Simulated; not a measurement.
# Gd2BiO2: parallel and opposed starts

Does Gd2BiO2 prefer parallel or opposed moments?

Main program and level: unnamed code; PBEsol; plane-wave spin-polarised DFT, collinear, default PAW files, self-consistent single point.

Report form: the programs' logs are mostly left out.

In doubt: couplings from runs with rigid moments are approximate, which bears on exchange couplings and what follows from them.

### Step 1. Set-up

Symmetry: I4/mmm, No. 139, tetragonal system. Conventional cell: a = 3.912 Å, b = 3.912 Å, c = 13.630 Å, α = 90.00°, β = 90.00°, γ = 90.00°. Gd has 4 O at 2.26 Å nearest. Nearest to Bi lie 8 Gd at 3.58 Å. O has 4 Gd at 2.26 Å nearest. Farther neighbours and most contacts between anions are not listed.

### Step 2. Start 1: ferro ++

The density is converged from the given moments; the state reached depends on that start.

All moments start parallel, the simplest order.

Contents of input.yaml:

```yaml
crystal:
  lattice:
    - [-1.95599604, 1.95599604, 6.81515531]
    - [1.95599604, -1.95599604, 6.81515531]
    - [1.95599604, 1.95599604, -6.81515531]
  atoms:
    - { symbol: Gd, position: [0.66636983, 0.66636983, 0.0], spin: 7.0 }
    - { symbol: Gd, position: [0.33363017, 0.33363017, 0.0], spin: 7.0 }
    - { symbol: Bi, position: [0.0, 0.0, 0.0] }
    - { symbol: O, position: [0.75, 0.25, 0.5] }
    - { symbol: O, position: [0.25, 0.75, 0.5] }
magnetization:
  spin_polarized: true
kpoints:
  mp_grid: { grid: [10, 10, 10] }
hamiltonian:
  xc: pbesol
scf:
  occupations: { method: fermi_dirac, width: 0.1 }
  lower_state_search: "off"
checkpoint:
  write: ground.run
  compress: false
  write_wavefunctions: false
  write_every: 100000
```

The run is started by

```sh
$ dft run input.yaml --threads 4 --pin off --max-ram 8192MiB --backend cpu --events-out ev --progress --plain --runs-dir out
```

Elapsed: 15 s, on 4 threads of AMD EPYC 7B13 (Zen 3), shared host; peak memory 0.93 GiB; 59 s of CPU time.

Site moment by atom:

| atom | site moment (μB) |
| --- | --- |
| Gd1 | 6.76 |
| Gd2 | 6.76 |
| Bi3 | -0.02 |
| O4 | 0.01 |
| O5 | 0.01 |

The run ends ferromagnetic, with moments up to 6.76 μB.

### Step 3. Order 2, typed as antiferro +−

Opposed moments come next; the k mesh has the same density, so that energies compare.

Edit input.yaml of step 2 so:

```diff
@@ -7,3 +7,3 @@
     - { symbol: Gd, position: [0.66636983, 0.66636983, 0.0], spin: 7.0 }
-    - { symbol: Gd, position: [0.33363017, 0.33363017, 0.0], spin: 7.0 }
+    - { symbol: Gd, position: [0.33363017, 0.33363017, 0.0], spin: -7.0 }
     - { symbol: Bi, position: [0.0, 0.0, 0.0] }
```

It took 33 s on 4 threads; peak memory 0.98 GiB.

Site moment by atom:

| atom | site moment (μB) |
| --- | --- |
| Gd1 | 6.76 |
| Gd2 | -6.76 |
| Bi3 | 0.00 |
| O4 | 0.00 |
| O5 | 0.00 |

The run ends antiferromagnetic, with moments up to 6.76 μB, 3.37 meV an atom below the first run in free energy.

### Step 4. Order 3, typed as antiferro q=(0,0,1/2) +−+−

Wavevectors q are in fractions of the reciprocal vectors of the first cell as typed.

This order needs a doubled cell of 10 atoms.

input.yaml, the sections that differ from step 3:

```yaml
crystal:
  lattice:
    - [-1.95599604, 1.95599604, 6.81515531]
    - [1.95599604, -1.95599604, 6.81515531]
    - [3.91199208, 3.91199208, -13.63031062]
  atoms:
    - { symbol: Gd, position: [0.66636983, 0.66636983, 0.0], spin: 7.0 }
    - { symbol: Gd, position: [0.66636983, 0.66636983, 0.5], spin: -7.0 }
    - { symbol: Gd, position: [0.33363017, 0.33363017, 0.0], spin: 7.0 }
    - { symbol: Gd, position: [0.33363017, 0.33363017, 0.5], spin: -7.0 }
    - { symbol: Bi, position: [0.0, 0.0, 0.0] }
    - { symbol: Bi, position: [0.0, 0.0, 0.5] }
    - { symbol: O, position: [0.75, 0.25, 0.25] }
    - { symbol: O, position: [0.75, 0.25, 0.75] }
    - { symbol: O, position: [0.25, 0.75, 0.25] }
    - { symbol: O, position: [0.25, 0.75, 0.75] }
kpoints:
  mp_grid: { grid: [10, 10, 5] }
# magnetization, hamiltonian, scf, checkpoint: as in step 3
```

It took 33 s on 4 threads; peak memory 2.2 GiB; 2.1 min of CPU time.

Site moment by atom:

| atom | site moment (μB) |
| --- | --- |
| Gd1 | 6.76 |
| Gd2 | -6.76 |
| Gd3 | 6.76 |
| Gd4 | -6.76 |
| Bi5 | 0.00 |
| Bi6 | 0.00 |
| O7 | 0.00 |
| O8 | 0.00 |
| O9 | 0.00 |
| O10 | 0.00 |

The run ends antiferromagnetic, with moments up to 6.76 μB, 3.22 meV an atom below the first run in free energy.

### Step 5. Run 4 (antiferro q=(0,1/2,0) +−+−)

This order needs a doubled cell of 10 atoms.

This run holds the same structure in another cell (b 7.355 → 14.710 Å, c 14.710 → 7.355 Å).

input.yaml, the sections that differ from step 4:

```yaml
crystal:
  lattice:
    - [-1.95599604, 1.95599604, 6.81515531]
    - [3.91199208, -3.91199208, 13.63031062]
    - [1.95599604, 1.95599604, -6.81515531]
  atoms:
    - { symbol: Gd, position: [0.66636983, 0.333184915, 0.0], spin: 7.0 }
    - { symbol: Gd, position: [0.66636983, 0.833184915, 0.0], spin: -7.0 }
    - { symbol: Gd, position: [0.33363017, 0.166815085, 0.0], spin: 7.0 }
    - { symbol: Gd, position: [0.33363017, 0.666815085, 0.0], spin: -7.0 }
    - { symbol: Bi, position: [0.0, 0.0, 0.0] }
    - { symbol: Bi, position: [0.0, 0.5, 0.0] }
    - { symbol: O, position: [0.75, 0.125, 0.5] }
    - { symbol: O, position: [0.75, 0.625, 0.5] }
    - { symbol: O, position: [0.25, 0.375, 0.5] }
    - { symbol: O, position: [0.25, 0.875, 0.5] }
kpoints:
  mp_grid: { grid: [10, 5, 10] }
# magnetization, hamiltonian, scf, checkpoint: as in step 4
```

Run time: 56 s. Hardware: 4 threads; peak memory 3 GiB.

The run ends antiferromagnetic, with moments up to 6.76 μB, 2.52 meV an atom below the first run in free energy.

### Step 6. Ranking

Lowest of the starts tried; no proof of the ground state. Ranking, by row:

| typed order | final state | order kept | energy over the lowest (meV an atom) | energy (meV a magnetic atom) | largest moment (μB) | net moment (μB a cell) | atoms |
| --- | --- | --- | --- | --- | --- | --- | --- |
| antiferro +- | antiferromagnetic | yes | 0 | 0 | 6.758 | 0 | 5 |
| antiferro q=(0,0,1/2) +-+- | antiferromagnetic | yes | 0.145 | 0.363 | 6.756 | 0 | 10 |
| antiferro q=(0,1/2,0) +-+- | antiferromagnetic | yes | 0.844 | 2.111 | 6.759 | 0 | 10 |
| ferro ++ | ferromagnetic | yes | 3.367 | 8.418 | 6.761 | 13.96 | 5 |

### Step 7. Against a Heisenberg model

Couplings from a run on the lowest state (rigid moments), the nearest shells, then any above a tenth of the largest J:

| pair | distance (Å) | mean J (meV) | range within the shell (meV) |
| --- | --- | --- | --- |
| Gd–Gd | 3.58 | -1.11 | 0 |
| Gd–Gd | 3.91 | -0.604 | 0 |
| Gd–Gd | 4.54 | -0.229 | 0 |
| Gd–Gd | 5.53 | 0.0207 | 0 |
| Gd–Gd | 5.99 | 0.136 | 0 |
| Gd–Gd | 6.59 | 0.00367 | 0 |
| Gd–Gd | 7.15 | -0.0074 | 0 |
| Gd–Gd | 7.36 | 0.00308 | 0 |

With E = −Σ J e·e over ordered pairs, summed pair by pair out to 11.96 Å, the orders cost (meV a magnetic atom):

| typed order | self-consistent | from the couplings |
| --- | --- | --- |
| antiferro +- | 0.0 | 0.0 |
| antiferro q=(0,0,1/2) +-+- | 0.4 | 0.3 |
| antiferro q=(0,1/2,0) +-+- | 2.1 | 2.2 |
| ferro ++ | 8.4 | 8.2 |

### Step 8. Outcome

```yaml
lowest_state_found: antiferromagnetic (typed antiferro +−)
largest_site_moment_in_that_state: 6.76 μB
net_moment_a_cell_in_that_state: 0 μB
next_state: antiferromagnetic, 0.363 meV a magnetic atom higher
```

In words: Of the runs that finished, the antiferromagnetic state from the start «antiferro +−» lies lowest, with moments up to 6.76 μB, 0.36 meV a magnetic atom below the next, another antiferromagnetic state. The two lowest states lie so close that the mesh, the functional or spin–orbit coupling could swap them. The moments on Gd change by no more than 1 % between the orders, so they keep their size. A coupling run on the lowest state with moments reads a negative rotation (-3.1 meV a cell at q = (0.20, 0.20, 0.30) of its cell, a point of a coarse mesh), so another order, collinear or not, may lie lower; for orders in the ranking the self-consistent energies outweigh this reading. The couplings rank the orders as the self-consistent runs do; the largest miss is 0.190 meV, on an order at 8.42 meV.

What this leaves open: Only free energies at a smearing of 0.1 eV are compared; with states at the Fermi level the differences shift at zero width. Only 4 distinct collinear end states were compared; further patterns, canted and longer-period orders are not in the ranking. The cell is a computed entry of a database, at its computed volume; whether it is the phase that this substance takes at low temperature was not checked, so the results belong to this structure alone. The program's own search for lower states was off in the run that this rests on. Without a U the 4f levels lie too near the Fermi level, which distorts moments, couplings and any orbital moment. The 4f shell is half filled, so it carries no orbital moment to first order.

[Logs and program files are shortened in this print: banners, set-up blocks, solver, clock and traceback lines can be left out without a mark of their own.]

[Logs are printed without paths, hosts, clocks, repeated set-up lines and the standing remarks that a program may print on its own settings, such as how far it seeks lower states.]

[Hosts, paths, dates, database ids (printed as entryN), source tags and the programs' standing remarks are cut or masked in the printed files.]

[Where a cell is said to come from a database of computed structures, the database is the Materials Project.]
